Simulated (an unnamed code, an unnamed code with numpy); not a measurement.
# Band extrema and thermoelectric coefficients of Ga2O3, part 5 of 5

Aim: where do the bands of Ga2O3 have their extrema, how heavy are electrons and holes, and what Seebeck coefficient follows?

unnamed code; DFT PBEsol, scalar-relativistic, plane waves, PAW; PAW set soft_1.

So far. Step 5 (Band mesh and path): On this path the gap is indirect, 1.49 eV, with the valence top between Σ0 and Γ and the conduction bottom at Γ. The least direct gap is 1.53 eV. Step 8 (Effective masses): The refined gap is 1.482 eV, 6 meV under the value on the ground-state mesh, which misses an extremum.

**9. Transport from the interpolated bands (continued)**

Mean of the diagonal. Table of Seebeck coefficient by p-type doping:

```
p-type doping (cm^-3)  300 K (μV/K)  600 K (μV/K)  900 K (μV/K)
               1.0e17           830           930           831
               1.0e18           632           732           789
               3.0e18           538           638           696
               1.0e19           434           534           592
               3.0e19           341           440           498
               1.0e20           243           338           395
               3.0e20           161           248           303
               1.0e21          91.2           159           207
```

The density of states has structure finer than the step of the table below, so its rows give means over 0.1 eV, whole bins alone (the curve runs from -1.5 to 2.98 eV). Peaks (eV: height): -1.14: 8.66, -0.58: 11.4, -0.40: 12.0.

Table of density of states by energy, zero at the valence-band maximum; means over each step:

```
energy (eV)  density of states (states/eV/cell)
       -1.4                                7.11
       -1.3                                6.50
       -1.2                                7.34
       -1.1                                8.25
       -1.0                                7.57
       -0.9                                7.43
       -0.8                                4.21
       -0.7                                4.87
       -0.6                                9.34
       -0.5                                7.71
       -0.4                                8.45
       -0.3                                3.16
       -0.2                                2.57
       -0.1                                1.31
        0.0                               0.271
        0.1                                   0
        0.2                                   0
        0.3                                   0
        0.4                                   0
        0.5                                   0
        0.6                                   0
        0.7                                   0
        0.8                                   0
        0.9                                   0
        1.0                                   0
        1.1                                   0
        1.2                                   0
        1.3                                   0
        1.4                                   0
        1.5                             0.00560
        1.6                              0.0181
        1.7                              0.0278
        1.8                              0.0384
        1.9                              0.0493
        2.0                              0.0592
        2.1                              0.0730
        2.2                              0.0843
        2.3                               0.103
        2.4                               0.108
        2.5                               0.126
        2.6                               0.140
        2.7                               0.153
        2.8                               0.169
        2.9                               0.184
```

Settings: bands on 12×12×6 points, 1086 star functions (5 a point), sums on 90×90×33; no shift of the gap.

The thermal density-of-states mass of electrons, 0.18 mₑ, agrees with 0.18 mₑ from the curvature and the valley count.

**10. Summary of results**

```
gap                                                      : 1.482 eV, indirect
valence-band maximum                                     : Γ–Σ0 at 0.21
conduction-band minimum                                  : Γ
electron masses (mₑ)                                     : 0.175, 0.185, 0.196
hole masses (mₑ)                                         : 0.551, 2.34, 4.92
hole valleys                                             : 2
Seebeck coefficient at 300 K, p-type 1e19 cm⁻³ (x, y, z) : 424, 446, 432 µV/K
```

Ga2O3 has an indirect gap of 1.48 eV at this level, from Γ–Σ0 at 0.21 to Γ, with conductivity masses of 0.18 mₑ (from the curvature) for electrons and 1.2 mₑ for holes. The conduction valley is nearly isotropic. At 1e20 cm⁻³ and 300 K the power factor over τ is larger for holes, by a factor of 14; equal relaxation times are assumed, which favours heavy bands. Between 1e17 and 1e18 cm⁻³ the Seebeck coefficient of holes falls by 198 µV/K, the (k/e) ln 10 = 198 µV/K a decade of a non-degenerate gas. Semilocal functionals usually give gaps that are too small, and light masses that are too light along with them. Spin–orbit coupling is left out, which can shift and split bands of the heavier elements. A zone-centre mode is imaginary: this structure is unstable and would distort. The PAW files were made for PBE, whichever functional acts on the valence electrons.

Measured cost of this study's runs, whether or not they are used above (unnamed code, PBEsol, Ga2O3, 10 atoms, cutoff 600 eV), all on 8 threads of Arm Neoverse V1, shared host:

| run | k-mesh | dense mesh | runs | wall time |
| --- | --- | --- | --- | --- |
| SCF | 6×6×4 | – | 1 | 3.4 s |
| cell relaxation | 8×8×4 | – | 2 | 19 to 40 s each |
| SCF, dense-mesh levels and bands, from a saved state | 8×8×4 | 12×12×6 | 1 | 16 s |
| SCF and states at listed k-points, from a saved state | 8×8×4 | – | 3 | 5.6 to 11 s each |

Each time is that of one step. Some steps read the files of earlier runs, which need not all be listed here.

[Launcher and loader lines and one remark on files are left out of these logs.]

[Logs are printed without paths, hosts, clocks, repeated set-up lines and the standing remarks that a program may print on its own settings, such as how far it seeks lower states.]

[Hosts, paths, dates, database ids (printed as entryN), source tags and the programs' standing remarks are cut or masked in the printed files.]
